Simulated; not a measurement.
# MgO (Fm-3m): P_O, q = −1

Aim: the structure, spin and electronic states of P_O in MgO (Fm-3m) with charge −1. The model is a cell of 54 host atoms with 1 O taken out and 1 P put in.

Program: an electronic-structure code. Level of theory: plane-wave PAW DFT, r2SCAN; relaxation and single points of a defect supercell at fixed charge in a uniform background. Results are calculated unless marked as measured.

## Step 1: Set-up

The cell holds 54 atoms: 27 Mg, 26 O and 1 P. Cell: a = 8.925 Å, b = 8.925 Å, c = 8.925 Å, α = 60.0°, β = 60.0°, γ = 60.0°. It derives from MgO (space group Fm-3m). Nearest the centre at fractional (0.500, 0.500, 0.500): P28 at 0.00 Å, Mg51 at 2.10 Å, Mg47 at 2.10 Å, Mg35 at 2.10 Å, Mg45 at 2.10 Å, Mg29 at 2.10 Å, Mg33 at 2.10 Å, O30 at 2.98 Å. The cell carries charge −1.

Known beforehand: the electronic dielectric constant, 3.24, and the static one, 10.37, from a response run on this crystal (DFPT, PBEsol) at that run's own cell.

The cell's shortest repeat is 8.9 Å.

## Step 2: Geometry, r2SCAN

Random displacements of about 0.05 Å break the site symmetry at the start, so that the relaxation can reach a distorted minimum if there is one. Forces are taken at one point at (¼, ¼, ¼). The cell holds 1 electron more than the neutral one, with a uniform background that keeps it neutral on the whole.

Input file qm1.relax/input.yaml:

```yaml
crystal:
  lattice:
    - [0.0, 6.31124291, 6.31124291]
    - [6.31124291, 0.0, 6.31124291]
    - [6.31124291, 6.31124291, 0.0]
  atoms:
    - { symbol: Mg, position: [0.0, 0.0, 0.0] }
    - { symbol: O, position: [0.16666667, 0.16666667, 0.16666667] }
    - { symbol: Mg, position: [0.0, 0.0, 0.33333333] }
    - { symbol: O, position: [0.16666667, 0.16666667, 0.5] }
    - { symbol: Mg, position: [0.0, 0.0, 0.66666667] }
    - { symbol: O, position: [0.16666667, 0.16666667, 0.83333333] }
    - { symbol: Mg, position: [0.0, 0.33333333, 0.0] }
    - { symbol: O, position: [0.16666667, 0.5, 0.16666667] }
    - { symbol: Mg, position: [0.0, 0.33333333, 0.33333333] }
    - { symbol: O, position: [0.16666667, 0.5, 0.5] }
    - { symbol: Mg, position: [0.0, 0.33333333, 0.66666667] }
    - { symbol: O, position: [0.16666667, 0.5, 0.83333333] }
    - { symbol: Mg, position: [0.0, 0.66666667, 0.0] }
    - { symbol: O, position: [0.16666667, 0.83333333, 0.16666667] }
    - { symbol: Mg, position: [0.0, 0.66666667, 0.33333333] }
    - { symbol: O, position: [0.16666667, 0.83333333, 0.5] }
    - { symbol: Mg, position: [0.0, 0.66666667, 0.66666667] }
    - { symbol: O, position: [0.16666667, 0.83333333, 0.83333333] }
    - { symbol: Mg, position: [0.33333333, 0.0, 0.0] }
    - { symbol: O, position: [0.5, 0.16666667, 0.16666667] }
    - { symbol: Mg, position: [0.33333333, 0.0, 0.33333333] }
    - { symbol: O, position: [0.5, 0.16666667, 0.5] }
    - { symbol: Mg, position: [0.33333333, 0.0, 0.66666667] }
    - { symbol: O, position: [0.5, 0.16666667, 0.83333333] }
    - { symbol: Mg, position: [0.33333333, 0.33333333, 0.0] }
    - { symbol: O, position: [0.5, 0.5, 0.16666667] }
    - { symbol: Mg, position: [0.33333333, 0.33333333, 0.33333333] }
    - { symbol: P, position: [0.5, 0.5, 0.5] }
    - { symbol: Mg, position: [0.33333333, 0.33333333, 0.66666667] }
    - { symbol: O, position: [0.5, 0.5, 0.83333333] }
    - { symbol: Mg, position: [0.33333333, 0.66666667, 0.0] }
    - { symbol: O, position: [0.5, 0.83333333, 0.16666667] }
    - { symbol: Mg, position: [0.33333333, 0.66666667, 0.33333333] }
    - { symbol: O, position: [0.5, 0.83333333, 0.5] }
    - { symbol: Mg, position: [0.33333333, 0.66666667, 0.66666667] }
    - { symbol: O, position: [0.5, 0.83333333, 0.83333333] }
    - { symbol: Mg, position: [0.66666667, 0.0, 0.0] }
    - { symbol: O, position: [0.83333333, 0.16666667, 0.16666667] }
    - { symbol: Mg, position: [0.66666667, 0.0, 0.33333333] }
    - { symbol: O, position: [0.83333333, 0.16666667, 0.5] }
    - { symbol: Mg, position: [0.66666667, 0.0, 0.66666667] }
    - { symbol: O, position: [0.83333333, 0.16666667, 0.83333333] }
    - { symbol: Mg, position: [0.66666667, 0.33333333, 0.0] }
    - { symbol: O, position: [0.83333333, 0.5, 0.16666667] }
    - { symbol: Mg, position: [0.66666667, 0.33333333, 0.33333333] }
    - { symbol: O, position: [0.83333333, 0.5, 0.5] }
    - { symbol: Mg, position: [0.66666667, 0.33333333, 0.66666667] }
    - { symbol: O, position: [0.83333333, 0.5, 0.83333333] }
    - { symbol: Mg, position: [0.66666667, 0.66666667, 0.0] }
    - { symbol: O, position: [0.83333333, 0.83333333, 0.16666667] }
    - { symbol: Mg, position: [0.66666667, 0.66666667, 0.33333333] }
    - { symbol: O, position: [0.83333333, 0.83333333, 0.5] }
    - { symbol: Mg, position: [0.66666667, 0.66666667, 0.66666667] }
    - { symbol: O, position: [0.83333333, 0.83333333, 0.83333333] }
  host:
    repeats: [3, 3, 3]
    atoms:
      - { symbol: Mg, position: [0.0, 0.0, 0.0] }
      - { symbol: O, position: [0.5, 0.5, 0.5] }
total_charge: -1
basis:
  ecutwfc: 500
  xc_grid: 2
hamiltonian:
  xc: r2scan
  pseudopotentials: { kind: paw, paw: { folder: soft_1 } }
kpoints:
  mp_grid: { grid: [1, 1, 1], shift: [0.25, 0.25, 0.25] }
scf:
  occupations: { method: fixed }
  max_iter: 100
output:
  forces: true
  charged_corrections:
    epsilon: 3.24
    static_epsilon: 10.37
    defect_position: [0.5, 0.5, 0.5]
relax:
  f_tol: 0.02
  max_steps: 80
  random_displacement: { amplitude: 0.05, seed: 9497 }
checkpoint:
  write: "../qm1.relax.run"
  compress: false
  write_wavefunctions: true
  write_every: 100000
```

Started as:

```sh
dft run input.yaml --threads 4 --pin off --max-ram 7536MiB --backend cpu --events-out ev --progress --plain --runs-dir out
```

Numbers of over 12 decimals in the logs are rounded to 6 here.

The program printed:

```text
[... repeated set-up lines and file paths are left out, and long positions are rounded to six places ...]
Engine: dft, aarch64-unknown-linux-gnu
Pseudopotentials: kind: paw
Pseudopotential: Mg, paw, valence charge 10, recommended cutoff 500 eV (meta_gga), soft_1/Mg.paw
Pseudopotential: O, paw, valence charge 6, recommended cutoff 500 eV (meta_gga), soft_1/O.paw
Pseudopotential: P, paw, valence charge 5, recommended cutoff 500 eV (meta_gga), soft_1/P.paw
Functional definition: r2SCAN
  parameter k0 = 0.174
  parameter k1 = 0.065
  parameter a1 = 4.9479
  exchange = r2scan_x(k0 = k0, k1 = k1, a1 = a1)
  correlation = r2scan_c
Crystal: 54 atoms, lattice volume = 502.776 Å³
Basis set: ecut = 500 eV, 12675 PW (Γ), exchange–correlation on 144×144×144 points (8 copies of the dense FFT grid, shifted against one another)
Bands: 270, of which v1, the nominal top of the filled ones, is band 216 counted from 1 (215 counted from 0)
Symmetry: 1 space group operations
k-points: 1
Non-local potential: Mg, projectors of the file, l = 0: 3, l = 1: 2, l = 2: 1
Non-local potential: O, projectors of the file, l = 0: 2, l = 1: 2, l = 2: 1
Non-local potential: P, projectors of the file, l = 0: 2, l = 1: 2, l = 2: 1
PAW form: soft (Blöchl's): semilocal exchange-correlation on the pseudo side does not see the compensation charge
PAW frozen core: Mg, regenerated for the run's functional (the file was generated under x = pbe(κ = 0.804, μ = 0.219515), c = pbe(β = 0.066725))
PAW frozen core: O, regenerated for the run's functional (the file was generated under x = pbe(κ = 0.804, μ = 0.219515), c = pbe(β = 0.066725))
PAW frozen core: P, regenerated for the run's functional (the file was generated under x = pbe(κ = 0.804, μ = 0.219515), c = pbe(β = 0.066725))
PAW one-centre angular grid: Mg, 302 points (default); XC on 224 Gauss nodes
PAW one-centre angular grid: O, 302 points (default); XC on 160 Gauss nodes
PAW one-centre angular grid: P, 302 points (default); XC on 160 Gauss nodes
Initial density: superposition of atomic densities (chi_scale 0.1, normalization cell, long waves kept (reshape's long-wave potential 0.35 eV rms))
Initial wavefunctions: pseudopotential atomic-orbital guess
Functional: x = r2scan, c = r2scan; τ floored in thin density (d = 2e-4 eV/Å³)
SCF iter   1: F=—  HF=-67617.780605 eV  |F-HF|=—  |Δ(HF+E_count)|=         —  Δρ=7.73e-2  dr2=3.00e1  dr2_τ=1.81e0  ethr=3.10e-3  ⟨swp⟩=6.0  Hψ=841  notcnv=0  defer=50
preconditioner: auto → Resta (q_TF=auto, 2.660 Å⁻¹)  ε∞=3.1  [insulator: Δε(μ)=5.477 eV  Ē_g=16.807 eV  n_scr=168 (ndim 8)  ℏωp=24.3 eV  f_vac=0.000  ε∞_Penn≈3.1]
SCF iter   2: F=—  HF=-67621.023748 eV  |F-HF|=—  |Δ(HF+E_count)|=    3.24e0  Δρ=3.95e-2  dr2=8.71e0  dr2_τ=2.29e-1  ethr=3.10e-3  ⟨swp⟩=4.0  Hψ=486  notcnv=0  defer=50
SCF iter   3: F=—  HF=-67623.040645 eV  |F-HF|=—  |Δ(HF+E_count)|=    2.02e0  Δρ=1.32e-2  dr2=5.09e-1  dr2_τ=8.85e-2  ethr=2.02e-3  ⟨swp⟩=3.0  Hψ=390  notcnv=0  defer=52
SCF iter   4: F=—  HF=-67623.130367 eV  |F-HF|=—  |Δ(HF+E_count)|=   8.97e-2  Δρ=3.82e-3  dr2=6.68e-2  dr2_τ=6.77e-3  ethr=1.18e-4  ⟨swp⟩=2.0  Hψ=416  notcnv=0  defer=52
SCF iter   5: F=—  HF=-67623.140827 eV  |F-HF|=—  |Δ(HF+E_count)|=   1.05e-2  Δρ=9.77e-4  dr2=3.38e-3  dr2_τ=2.67e-4  ethr=1.55e-5  ⟨swp⟩=3.0  Hψ=328  notcnv=0  defer=52
SCF iter   6: F=—  HF=-67623.143127 eV  |F-HF|=—  |Δ(HF+E_count)|=   2.30e-3  Δρ=3.09e-4  dr2=3.34e-4  dr2_τ=4.95e-5  ethr=7.83e-7  ⟨swp⟩=2.0  Hψ=378  notcnv=0  defer=52
SCF iter   7: F=—  HF=-67623.143133 eV  |F-HF|=—  |Δ(HF+E_count)|=   6.89e-6  Δρ=9.82e-5  dr2=3.38e-5  dr2_τ=4.68e-6  ethr=7.74e-8  ⟨swp⟩=2.0  Hψ=332  notcnv=0  defer=52
SCF iter   8: F=-67623.143142 eV  HF=-67623.143141 eV  |F-HF|=3.70e-7  |Δ(HF+E_count)|=   8.00e-6  Δρ=1.93e-5  dr2=1.46e-6  dr2_τ=8.77e-8  ethr=2.31e-9  ⟨swp⟩=4.0  Hψ=822  notcnv=0
SCF 1 converged in 8 iterations: F = -67623.143142 eV  dr2 = 1.46e-6
  greatest PAW one-centre occupation: 1.000 electrons in one spin orbital (limit 2), on the Mg atom at site 34 (counted from 0), in its partial waves of l = 0
relax step   1: F+E_penalty+E_count = -67623.14314182 eV  Δ(F+E_penalty+E_count) = +0.000e0 eV  max|allowed force component| = 4.900e0 eV/Å  Δτ_max = 0.0000 Å  (8 SCF iters, dr2 threshold 1.00e-5 eV, accepted)
[... the SCF cycles and remarks between the steps are left out from here to the last step ...]
relax step   2: F+E_penalty+E_count = -67625.09962998 eV  Δ(F+E_penalty+E_count) = -1.956e0 eV  max|allowed force component| = 9.131e-1 eV/Å  Δτ_max = 0.1434 Å  (6 SCF iters, dr2 threshold 1.00e-4 eV, accepted)
relax step   3: F+E_penalty+E_count = -67625.74455093 eV  Δ(F+E_penalty+E_count) = -6.449e-1 eV  max|allowed force component| = 1.338e-1 eV/Å  Δτ_max = 0.0751 Å  (6 SCF iters, dr2 threshold 5.21e-5 eV, accepted)
relax step   4: F+E_penalty+E_count = -67625.75341871 eV  Δ(F+E_penalty+E_count) = -8.868e-3 eV  max|allowed force component| = 9.043e-2 eV/Å  Δτ_max = 0.0096 Å  (5 SCF iters, dr2 threshold 1.12e-6 eV, accepted)
relax step   5: F+E_penalty+E_count = -67625.75437745 eV  Δ(F+E_penalty+E_count) = -9.587e-4 eV  max|allowed force component| = 3.625e-3 eV/Å  Δτ_max = 0.0034 Å  (4 SCF iters, dr2 threshold 5.11e-7 eV, accepted)
iter 1 solved again at ethr=5.92e-11 eV; its pass at ethr=3.10e-3 eV (dr2=2.56e-7 eV) is discarded
SCF iter   1: F=—  HF=-67625.754377 eV  |F-HF|=—  |Δ(HF+E_count)|=         —  Δρ=9.14e-6  dr2=2.56e-7  dr2_τ=1.86e-8  ethr=5.92e-11  ⟨swp⟩=1.0  Hψ=656  notcnv=0  defer=46
SCF iter   2: F=-67625.754377 eV  HF=-67625.754377 eV  |F-HF|=1.22e-8  |Δ(HF+E_count)|=   5.06e-8  Δρ=4.93e-6  dr2=8.16e-8  dr2_τ=2.57e-9  ethr=2.31e-11  ⟨swp⟩=2.0  Hψ=752  notcnv=0
SCF 6 converged in 2 iterations: F = -67625.754377 eV  dr2 = 8.16e-8
relax step   6: F+E_penalty+E_count = -67625.75437749 eV  Δ(F+E_penalty+E_count) = -3.741e-8 eV  max|allowed force component| = 3.593e-3 eV/Å  Δτ_max = 0.0000 Å  (2 SCF iters, accepted)
NSCF: frozen V_eff on 1 k-points
the band table was solved once a step of the walk had ended and its energy, with any forces and stress, was formed, with the checks that follow a solve (1117 applications of the Hamiltonian). They found nothing against the state; [...]
iter 1 solved again at ethr=1.89e-11 eV; its pass at ethr=3.10e-3 eV (dr2=8.18e-8 eV) is discarded
SCF iter   1: F=—  HF=-67625.754377 eV  |F-HF|=—  |Δ(HF+E_count)|=         —  Δρ=4.93e-6  dr2=8.16e-8  dr2_τ=2.56e-9  ethr=1.89e-11  ⟨swp⟩=1.0  Hψ=751  notcnv=0
SCF iter   2: F=-67625.754377 eV  HF=-67625.754377 eV  |F-HF|=5.03e-9  |Δ(HF+E_count)|=   1.70e-8  Δρ=2.89e-6  dr2=3.06e-8  dr2_τ=7.58e-10  ethr=1.89e-11  ⟨swp⟩=3.0  Hψ=684  notcnv=0
SCF 7 converged in 2 iterations: F = -67625.754377 eV  dr2 = 3.06e-8
NSCF: frozen V_eff on 1 k-points
the band table was solved once a step of the walk had ended and its energy, with any forces and stress, was formed, with the checks that follow a solve (803 applications of the Hamiltonian). They found nothing against the state; [...]
SCF converged after 2 iterations
Free energy (F): -67625.754377 eV
Harris-Foulkes:  -67625.754377 eV  (|F-HF|=5.03e-9)
Internal energy: -67625.754377 eV  (E = F + TS)
E sigma→0 (E₀):  -67625.754377 eV
Fermi energy:    10.377688 eV
--- Per-component energies (eV) ---
  E_band       = -8330.751036
  E_kinetic    = 6543.407196
  E_local      = -45748.847981  (includes V_loc(G=0)·N_el)
  E_nonlocal   = 6647.681868
  E_hartree    = 15275.783170
  E_xc         = -2680.693788
  E_vxc        = -3826.962285  (∫ρ·V_xc dr)
  E_paw        = -13068.328750  (= ΣΔE_a)
  E_vpaw       = -2739.263545  (= ΣTr[D̂ρ^β])
  E_aug_tail   = 0.007147  (compensation charges beyond the density's cutoff)
  E_vtau       = 241.659116  (kinetic-family band-sum trace: ∫τ·v_τ [+ j·A + Jᵃ·Aᵃ] dr)
  E_ewald      = -34593.134312
  E_core_change = -1.628929  (= ΣΔE_core)
  E_smearing   = -0.000000  (= −TS)
  E_closure    = 0.000000  (closes the sum)
  E_deformation_potential = -18.625769  (in the stress; not in F)
  Σ components = -67625.754377   (vs F -67625.754377, Δ=0.00e0)
--- Forces (eV/Å), atoms counted from 1 ---
  atom   1  Mg    -0.00004666     0.00017385    -0.00015846
  atom   2  O     -0.00055376     0.00030213    -0.00006038
  [... 9 atoms left out ...]
  atom  12  O      0.00194545    -0.00154163    -0.00207037
  [... 15 atoms left out ...]
  atom  28  P      0.00006468    -0.00035058    -0.00007938
  atom  29  Mg     0.00161521     0.00340770     0.00077691
  atom  30  O     -0.00032131     0.00121900     0.00233431
  [... 1 atom left out ...]
  atom  32  O      0.00111702    -0.00252898     0.00228591
  atom  33  Mg    -0.00174341     0.00107361     0.00361131
  [... 1 atom left out ...]
  atom  35  Mg    -0.00059532     0.00149126    -0.00202306
  [... 9 atoms left out ...]
  atom  45  Mg     0.00003277    -0.00166072     0.00177311
  [... 1 atom left out ...]
  atom  47  Mg     0.00139942    -0.00091042    -0.00333202
  [... 3 atoms left out ...]
  atom  51  Mg    -0.00212537    -0.00346745    -0.00134523
  [... 3 atoms left out ...]
  max |Σ_I F_I| component: 1.61e-2 eV/Å
--- Charged-cell corrections in eV (Makov–Payne, q = -1.000 e, ε = 10.370) ---
  F (periodic)     = -67625.754377  (uncorrected; the corrections below are reported, never added to it)
  E_corr1          = +0.252188  (monopole, q²α_M/2εL)
  F Makov-Payne    = -67625.502189  (F + E_corr1; no measured alignment; for a localised charge, not one spread in a band: unchecked)
  no potential alignment in this run, which stands beside a crystal: run the host's input off dft write-host-input, and read the two finished runs by dft place-levels (neither reads a slab, a wire or a sheet, whose cell leaves a vacuum)
--- Band table (eV) ---
  k-point 0: bands = ["-67.2092", "-67.1501", "-67.1499", "-67.1479", [... 262 left out ...] "21.3518", "21.5209", "21.5210", "21.6328"]
--- Relaxed structure (6 steps of the walk, 6 accepted, 0 SCFs on fresh bases) ---
  F+E_penalty+E_count = -67625.75437749 eV   max|allowed force component| = 3.593e-3 eV/Å
  atoms:
    - { symbol: Mg, position: [0.000403, -0.000349, -0.000211] }
    - { symbol: O, position: [0.166772, 0.166020, 0.166138] }
    [... 9 atoms left out ...]
    - { symbol: O, position: [0.157545, 0.499659, 0.842641] }
    [... 15 atoms left out ...]
    - { symbol: P, position: [0.500390, 0.499665, 0.499800] }
    - { symbol: Mg, position: [0.322391, 0.321710, 0.677900] }
    - { symbol: O, position: [0.500381, 0.499660, 0.842577] }
    [... 1 atom left out ...]
    - { symbol: O, position: [0.500400, 0.842493, 0.156952] }
    - { symbol: Mg, position: [0.322348, 0.677805, 0.321890] }
    [... 1 atom left out ...]
    - { symbol: Mg, position: [0.322230, 0.677683, 0.677728] }
    [... 9 atoms left out ...]
    - { symbol: Mg, position: [0.678546, 0.321646, 0.321874] }
    [... 1 atom left out ...]
    - { symbol: Mg, position: [0.678424, 0.321517, 0.677713] }
    [... 3 atoms left out ...]
    - { symbol: Mg, position: [0.678386, 0.677621, 0.321697] }
    [... 3 atoms left out ...]
```

The job ended after 70 s (4 threads of Arm Neoverse V1, shared host; peak memory 1.5 GiB; 4.3 min of CPU time).

The steps of the relaxation:

```
step  energy less that of the first step (eV)  largest force component (eV/Å)
   1                                   0.0000                          4.8996
   2                                  -1.9565                          0.9131
   3                                  -2.6014                          0.1338
   4                                  -2.6103                          0.0904
   5                                  -2.6112                          0.0036
   6                                  -2.6112                          0.0036
```

The atoms that moved most (Å, from the sites as typed, ahead of the random displacement, the mean shift of all atoms taken out):

```
atom      dx      dy      dz  length
Mg35   0.143  -0.001  -0.001   0.143
Mg51  -0.001  -0.001   0.143   0.143
Mg33   0.002  -0.143   0.001   0.143
Mg29   0.001   0.001  -0.143   0.143
Mg47  -0.001   0.143  -0.001   0.143
Mg45  -0.143   0.001   0.001   0.143
 O16   0.060  -0.060   0.000   0.085
 O40  -0.060   0.060   0.000   0.085
```

The largest force component ends at 0.0036 eV/Å, within the tolerance of 0.02 eV/Å. The energy fell by 2.61 eV, counted from the randomly displaced start.

Neighbours of P28 at the end:

```
atom  distance (Å)
Mg35         2.246
Mg45         2.246
Mg47         2.246
Mg51         2.246
Mg33         2.247
Mg29         2.247
 O26         3.059
 O30         3.059
 O34         3.060
 O22         3.060
 O46         3.060
 O10         3.060
 O24         3.060
 O32         3.060
 O12         3.060
 O44         3.060
```

[end of part 1 of 2]

[Logs are printed without paths, hosts, clocks, repeated set-up lines and the standing remarks that a program may print on its own settings, such as how far it seeks lower states.]

[Hosts, paths, dates, database ids (printed as entryN), source tags and the programs' standing remarks are cut or masked in the printed files.]

[A defect's name tells the site on which it was built; relaxed atoms can leave that site.]

[For some hosts the program warned that the k-mesh of the response run may be too coarse for force constants and the static dielectric constant; such warnings are not shown here.]
